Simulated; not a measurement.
# Angle-resolved view of monolayer T-HfS2, part 2 of 3

Wanted: the bands by layer, the work function or ionisation potential, and valence spectra of monolayer T-HfS2.

DFT, PBEsol, plane-wave PAW, default files, scalar-relativistic (the session's first sound run).

So far, gap on the k-mesh (eV): step 2 (relaxing the atoms) 1.25.

### 3. Bands by layer (continued)

A(k,E), top over k along the path and E. Zero: valence-band maximum.

Ten even steps from '_' (0.00 eV⁻¹) to '@' (1.26 eV⁻¹), each cell a mean:
```
____..::::::--====----::--::----::::::______________________
________________________________..__________________________
....________....____________________..::....______..........
::......________..::..________::::::..________________....::
......::::::::..____::::::::::....______________________....
________....::::----::::..::::..____________________....____
________________________....__............______..::..______
________________________________________....::::..__________
____________________________________________________________
______________......::##%%##--......________________________
________..------==##%%==--==%%##**++==--..__________________
__..----::__..------..........--..::--==**######**==--::..__
@@%%==::::----::--..____________--..______........====++%%@@
..::==****==----....__________..::++++++++****++******==::..
__..----::------::--==========--::..::::::::--==--::..--::__
##++------++++++==::__________..--====--::::......::----++##
----------..____..::::::::::::::......::::____________::----
________________________________________..::::::::::--..____
______________________________________________....__________
____________________________________________________________
____________________________________________________________
____________________________________________________________
```
Columns: k along the path (Å⁻¹) from 0 to 2.72; rows upwards: E (eV) from -7.08 to 5.34.

A(k,E), middle over k along the path and E. Zero: valence-band maximum.

Ten even steps from '_' (0.00 eV⁻¹) to '@' (1.97 eV⁻¹), each cell a mean:
```
____..::::::::====::::..____::::::::::______________________
________......__________________..________........__________
--==++++==----::__________________..::==##@@@@@@@@@@%%**==--
++==--::________::::__________..::====--..________....--==++
--------==--::................::--::____________________::--
__......::----==++****++==++++--____________________..::..__
____________________..::--::....::::::....______..::..______
______________________________________............__________
____________________________________________________________
____________________________________________________________
________________....::..................____________________
______..____________________________......::::::::....______
----::____....____________________________________....::----
__....::::::......______________..::::::------------::....__
____..............--==========--..................____..____
::::..::::--====--..__________..--==--....__________....::::
..........______..::::::::::::::..__......______________....
__________________________________________............______
____________________________________________________________
____________________________________________________________
____________________________________________________________
____________________________________________________________
```
Columns: k along the path (Å⁻¹) from 0 to 2.72; rows upwards: E (eV) from -7.08 to 5.34.

Peaks of A(k,E) at the labelled points: for each region the eleven nearest the zero at most, each over 6 % of that point's highest, and the highest may be left out; weight and spread sum the levels within three half widths or 0.3 eV, so near peaks share levels. Peaks of the spectral function, the first 40 of 55 rows:

```csv
point,weight on,E (eV),A (1/eV),weight near the peak,rms spread of levels (eV)
K,total,-3.8,3.827,1,0
K,total,-3.5,6.703,2,0
K,total,-1.82,8.749,3,0.032
K,total,2.68,3.236,1,0
K,total,3.62,6.37,2,0
K,top,-3.8,1.178,0.314,0
K,top,-3.5,1.871,0.555,0
K,top,-1.82,2.728,0.949,0.033
K,top,2.68,0.358,0.11,0
K,top,3.62,0.849,0.266,0
K,middle,-3.8,0.54,0.13,0
K,middle,-3.5,1.287,0.39,0
K,middle,-1.84,1.849,0.596,0.02
K,middle,2.68,1.686,0.522,0
K,middle,3.62,3.44,1.082,0
Γ,total,-4.08,3.227,1,0
Γ,total,-2.74,6.395,2,0
Γ,total,-0.84,3.306,1,0
Γ,total,0,6.433,2,0
Γ,total,1.98,6.443,2,0
Γ,total,2.82,3.294,1,0
Γ,top,-4.08,0.836,0.26,0
Γ,top,-2.74,1.323,0.413,0
Γ,top,-0.84,0.961,0.289,0
Γ,top,0,2.386,0.745,0
Γ,top,1.98,0.635,0.192,0
Γ,top,2.82,0.82,0.253,0
Γ,middle,-4.08,1.163,0.361,0
Γ,middle,-2.74,2.092,0.655,0
Γ,middle,-0.84,0.561,0.171,0
Γ,middle,0,0.369,0.11,0
Γ,middle,1.98,3.252,1.018,0
Γ,middle,2.82,0.695,0.203,0
M,total,-4.82,3.192,1,0
M,total,-3.04,3.359,1,0
M,total,-2.46,4.082,2,0.092
M,total,-2.3,4.058,2,0.092
M,total,-1.24,4.164,2,0.082
M,total,-1.1,4.136,2,0.082
M,total,1.26,3.211,1,0
```

The DOS has structure finer than the step of the table below, so its rows give means over 0.5 eV, whole bins alone (the curve runs from -14.7 to 5.85 eV). Peaks (eV: height): total -11.75: 49.2, -2.45: 6.20; Hf 4f -11.75: 47.2; S 3p -3.35: 3.69, -2.45: 4.12, -1.15: 3.40, -0.55: 2.62; S 3s -11.95: 2.67, -11.25: 4.81; Hf 5d -2.45: 1.87, 2.25: 1.89, 4.05: 4.38, 5.65: 1.68.

* holds the states left over by the projection beside any projected weight of its own. DOS against E, zero at the valence-band maximum; means over each step; values in states/eV/cell:

```csv
E (eV),total,Hf 4f,S 3p,S 3s,Hf 5d,Hf 6s,Hf 6p*
-13.5,0,0,0,0,0,4.5e-7,0
-13.0,0.170,9.4e-4,0.00310,0.102,9.7e-4,0.0625,2.9e-4
-12.5,0.852,0.0574,0.0174,0.525,0.00817,0.238,0.00485
-12.0,19.8,17.6,0.0448,1.74,0.233,0.167,0.0213
-11.5,12.8,9.75,0.0333,2.37,0.490,0.112,0.0240
-11.0,2.35,0.519,0.0153,1.62,0.157,0.0201,0.0246
-10.5,1.4e-4,0,0,1.1e-4,0,4.0e-7,2.1e-6
-10.0,0,0,0,0,0,0,0
-9.5,0,0,0,0,0,0,0
-9.0,0,0,0,0,0,0,0
-8.5,0,0,0,0,0,0,0
-8.0,0,0,0,0,0,0,0
-7.5,0,0,0,0,0,0,0
-7.0,0,0,0,0,0,0,0
-6.5,0,0,0,0,0,0,0
-6.0,0,0,0,0,0,0,0
-5.5,0,0,0,0,0,0,0
-5.0,0.164,0,0.0954,0.00250,0.0405,0.0236,0.00200
-4.5,1.11,4.5e-4,0.661,0.0280,0.251,0.150,0.0146
-4.0,1.77,0.00107,1.10,0.0965,0.370,0.185,0.0209
-3.5,3.44,0.00115,2.38,0.119,0.774,0.0983,0.0690
-3.0,2.19,7.5e-4,1.60,0.0241,0.473,0.0425,0.0485
-2.5,4.91,0.00239,3.27,0.0615,1.47,0.0382,0.0675
-2.0,3.21,0.00243,2.42,0.111,0.600,0.0211,0.0588
-1.5,2.22,0.00332,1.89,0.0395,0.223,0.0168,0.0507
-1.0,2.73,0.00463,2.43,0.0331,0.211,0.00803,0.0515
-0.5,2.05,0.00443,1.92,0.0108,0.0890,0.00352,0.0267
0.0,0.200,5.4e-4,0.188,5.4e-5,0.00889,8.5e-6,0.00276
0.5,2.6e-4,0,2.6e-4,0,0,0,3.7e-6
1.0,0.0945,0,0.0189,0.00280,0.0658,0.00360,0.00339
1.5,1.19,1.9e-4,0.255,0.0255,0.823,0.0377,0.0493
2.0,1.83,4.7e-4,0.324,0.0197,1.38,0.0308,0.0777
2.5,1.57,5.5e-4,0.281,0.00466,1.21,0.0170,0.0646
3.0,1.35,5.5e-4,0.342,0.00462,0.926,0.00805,0.0710
3.5,2.18,7.3e-4,0.473,0.00356,1.58,0.0207,0.0982
4.0,3.66,4.9e-4,0.355,0.00919,3.03,0.174,0.0966
4.5,0.133,0,0.0126,8.8e-4,0.108,0.00711,0.00469
5.0,1.52,1.2e-4,0.361,0.0978,0.765,0.00963,0.286
5.5,2.96,1.8e-4,0.778,0.144,1.36,0.0722,0.611
```

This run's widths, added to any smearing of the DOS itself: Gaussian 0.1 eV, Lorentzian 0.05 eV plus 0.05 an eV of depth. The intensity by binding energy, zero at the valence-band maximum; values in % of the maximum within 13 eV:

```csv
binding energy (eV),21.2 eV,100 eV,400 eV,1486.7 eV,5950 eV
-1,0.527,0.162,0.0832,0.0872,0.125
0,3.68,0.881,0.185,0.183,0.318
1,38.5,7.82,1.07,1.13,2.80
2,55.6,8.66,1.21,1.67,5.46
3,41.1,5.79,0.867,1.24,4.10
4,28.5,4.19,0.719,1.06,3.79
5,4.92,0.898,0.339,0.400,0.879
6,0.808,0.475,0.367,0.380,0.478
7,0.390,0.589,0.523,0.533,0.610
8,0.236,0.891,0.830,0.842,0.938
9,0.160,1.62,1.53,1.55,1.72
10,0.116,3.97,3.74,3.80,4.32
11,-,21.8,19.4,20.1,25.6
12,-,78.5,78.2,78.2,79.0
13,-,8.23,7.83,7.94,8.97
14,-,2.47,2.39,2.41,2.60
```

Maxima picked by a test of local sharpness, so broad peaks and shoulders can be missing; peaks within 0.45 eV of a curve's cut are left out. Valence peaks, by row:

```csv
photon energy (eV),binding energy (eV),height (% of the maximum within 13 eV),main shell,its share (%)
21.2,3.325,65.67,Hf 5d,51.72
21.2,2.425,100,Hf 5d,60.37
21.2,1.175,46.95,S 3p,74.58
21.2,0.5254,33.37,S 3p,82.86
100,11.78,100,Hf 4f,95.39
100,3.325,9.488,S 3p,87.2
100,2.375,12.12,S 3p,85.9
100,1.175,9.754,S 3p,94.21
100,0.5254,7.574,S 3p,95.82
400,11.78,100,Hf 4f,99.15
1487,11.78,100,Hf 4f,98
5950,11.78,100,Hf 4f,89.02
5950,3.375,6.677,Hf 5d,66.27
5950,2.425,10.06,Hf 5d,77.44
```

From the valence-band maximum. Table of planar mean, electrostatic potential by z:

```csv
z (Å),"planar mean, electrostatic potential (eV)"
0.0,6.39
0.5,6.39
1.0,6.39
1.5,6.39
2.0,6.39
2.5,6.39
3.0,6.39
3.5,6.39
4.0,6.39
4.5,6.39
5.0,6.38
5.5,6.32
6.0,6.05
6.5,4.69
7.0,-0.886
7.5,-4.86
8.0,-6.04
8.5,-8.18
9.0,-9.62
9.5,-7.18
10.0,-5.92
10.5,-4.18
11.0,1.15
11.5,5.31
12.0,6.17
12.5,6.35
13.0,6.38
13.5,6.39
14.0,6.39
14.5,6.39
15.0,6.39
15.5,6.39
16.0,6.39
16.5,6.39
17.0,6.39
17.5,6.39
```

Shapes are the site's partial DOS without matrix elements, which overweights lines from ligand s bands. The intensity by emission energy less the core level's binding energy, zero at the valence-band maximum; read off at these points; values in % of the unpolarised maximum:

```csv
emission energy less the core level's binding energy (eV),S K-beta,"S K-beta, E along x","S K-beta, E along y","S K-beta, E along z","S L2,3",Hf L-beta5
-14.50,0.395,0.376,0.376,0.432,2.95,14.0
-14.00,0.468,0.432,0.432,0.539,4.73,16.3
-13.50,0.593,0.520,0.520,0.740,9.15,18.9
-13.00,0.816,0.674,0.674,1.10,20.9,21.7
-12.50,1.14,0.924,0.924,1.56,45.2,24.4
-12.00,1.42,1.20,1.20,1.86,78.8,26.6
-11.50,1.45,1.29,1.29,1.79,99.6,28.0
-11.00,1.26,1.15,1.15,1.47,75.6,28.3
-10.50,1.07,1.02,1.02,1.16,31.5,27.9
-10.00,1.01,1.01,1.01,1.03,11.6,27.1
-9.50,1.08,1.09,1.09,1.05,5.71,26.6
-9.00,1.21,1.24,1.24,1.14,3.48,26.5
-8.50,1.41,1.46,1.46,1.30,2.37,27.3
-8.00,1.69,1.76,1.76,1.53,1.73,28.9
-7.50,2.09,2.20,2.20,1.86,1.33,31.6
-7.00,2.67,2.84,2.84,2.33,1.07,35.5
-6.50,3.61,3.89,3.89,3.05,0.891,40.8
-6.00,5.30,5.83,5.83,4.26,0.784,47.7
-5.50,9.02,10.2,10.2,6.62,0.793,56.1
-5.00,17.5,20.3,20.3,12.0,1.23,65.9
-4.50,32.3,36.3,36.3,24.2,2.77,76.4
-4.00,52.0,55.3,55.3,45.6,5.44,86.5
-3.50,73.4,78.1,78.1,63.9,5.98,94.6
-3.00,87.2,94.0,94.0,73.7,3.84,99.3
-2.50,98.3,101,101,93.6,4.36,99.4
-2.25,99.9,99.2,99.2,101,5.24,97.7
-2.15,99.2,97.6,97.6,102,5.43,96.7
-2.00,97.0,94.8,94.8,102,5.41,94.8
-1.50,91.0,88.3,88.3,96.5,3.81,86.4
-1.00,85.0,77.8,77.8,99.5,2.34,75.8
-0.50,63.4,53.0,53.0,84.1,1.11,64.7
0.00,33.1,27.5,27.5,44.3,0.400,54.3
0.50,14.0,12.3,12.3,17.4,0.215,45.1
1.00,7.09,6.44,6.44,8.40,0.176,37.4
```

Window up to 5.8 eV. Shell moments, by row:

```csv
element,shell,occupied states an atom,centre of occupied part (eV),rms width of occupied part (eV),centre up to the window's top (eV),rms width up to the window's top (eV)
S,3s,1.718,-10.94,2.395,-10.19,4.104
S,3p,4.514,-2.298,1.373,-1.293,2.678
Hf,6s,0.5937,-7.993,4.297,-5.076,6.347
Hf,6p*,0.244,-3.769,3.47,2.673,4.146
Hf,5d,2.701,-4.194,3.372,1.134,4.222
Hf,4f,14,-11.77,0.3198,-11.77,0.3596
```

The spectra weight each projected shell by its atomic cross section (Dirac–Hartree–Slater) and angular factor, for unpolarised light with the analyser at 60° from the beam. Broadening, on top of any smearing of the DOS itself: a Gaussian of 0.1 eV and a Lorentzian of 0.05 eV plus 0.05 times the binding energy (full widths), Fermi edge at 77 K. Each atom is damped by exp[−depth/(λ cos θ)], θ = 60° from the normal, λ from the universal curve. Curves are cut 10 eV under the photon energy, above any shell that the free atom's threshold puts out of reach, or at the lower edge of the window: 10.2 eV at 21.2 eV, 14.7 eV at 100 eV, 14.7 eV at 400 eV, 14.7 eV at 1486.7 eV and 14.7 eV at 5950 eV. A star in tables and legends marks shells that hold the states left over by the projection (0.5 % of the filled ones), a stand-in for orbitals that the files don't project on. Dipole terms alone, which is rough above 3 keV; no background, satellites or final-state effects.

How the area divides among the shells (%):

```csv
shell,21.2 eV,100 eV,400 eV,1486.7 eV,5950 eV
S 3s,0.0,6.6,1.5,3.2,14.9
S 3p,52.1,18.7,2.8,2.1,2.7
Hf 5d,47.7,1.8,0.4,2.5,10.4
Hf 4f,0.0,72.8,95.2,92.0,70.5
```

Regions along c: top from 10.0 to 14.4 Å, middle from 8.3 to 9.5 Å.

States with weight above 0.08 nearest the zero at K of the zone, within the window kept, -4.8 to 5.3 eV (levels that the program groups as degenerate share a row):

```csv
E (eV),"weight, total","weight, top","weight, middle"
-3.80,1.00,0.31,0.13
-3.49,2.00,0.56,0.39
-1.83,2.00,0.56,0.54
-1.77,1.00,0.39,0.05
2.67,1.00,0.11,0.52
3.63,2.00,0.27,1.08
```

States with weight above 0.08 nearest the zero at Γ of the zone, within the window kept, -4.8 to 5.3 eV (levels that the program groups as degenerate share a row):

```csv
E (eV),"weight, total","weight, top","weight, middle"
-4.08,1.00,0.26,0.36
-2.73,2.00,0.41,0.66
-0.83,1.00,0.29,0.17
0.00,2.00,0.74,0.11
1.99,2.00,0.19,1.02
2.82,1.00,0.25,0.20
```

States with weight above 0.08 nearest the zero at M of the zone, within the window kept, -4.8 to 5.3 eV (levels that the program groups as degenerate share a row):

```csv
E (eV),"weight, total","weight, top","weight, middle"
-4.82,1.00,0.27,0.22
-3.04,1.00,0.34,0.14
-2.46,1.00,0.27,0.17
-2.28,1.00,0.28,0.28
-1.25,1.00,0.31,0.20
-1.09,1.00,0.34,0.11
1.26,1.00,0.21,0.30
4.05,1.00,0.02,0.79
4.06,1.00,0.05,0.67
```

The largest force component on a free atom is 0.044 eV/Å, a little over the usual target of 0.03 eV/Å.

The run (SCF, states at listed k-points, fields at the nuclei and DOS, PBEsol, HfS2, 3 atoms, k-mesh 12×12×1, cutoff 420 eV) took 5.1 s on 4 threads of Intel Xeon 6975P-C (Granite Rapids), shared host.

(Continued in part 3 of 3.)

[Logs are printed without paths, hosts, clocks, repeated set-up lines and the standing remarks that a program may print on its own settings, such as how far it seeks lower states.]

[Hosts, paths, dates, database ids (printed as entryN), source tags and the programs' standing remarks are cut or masked in the printed files.]

[Maps of the electrostatic potential energy from the program leave out the sawtooth potential of an applied field or a dipole correction, so their vacuum need not be flat; work functions include it.]
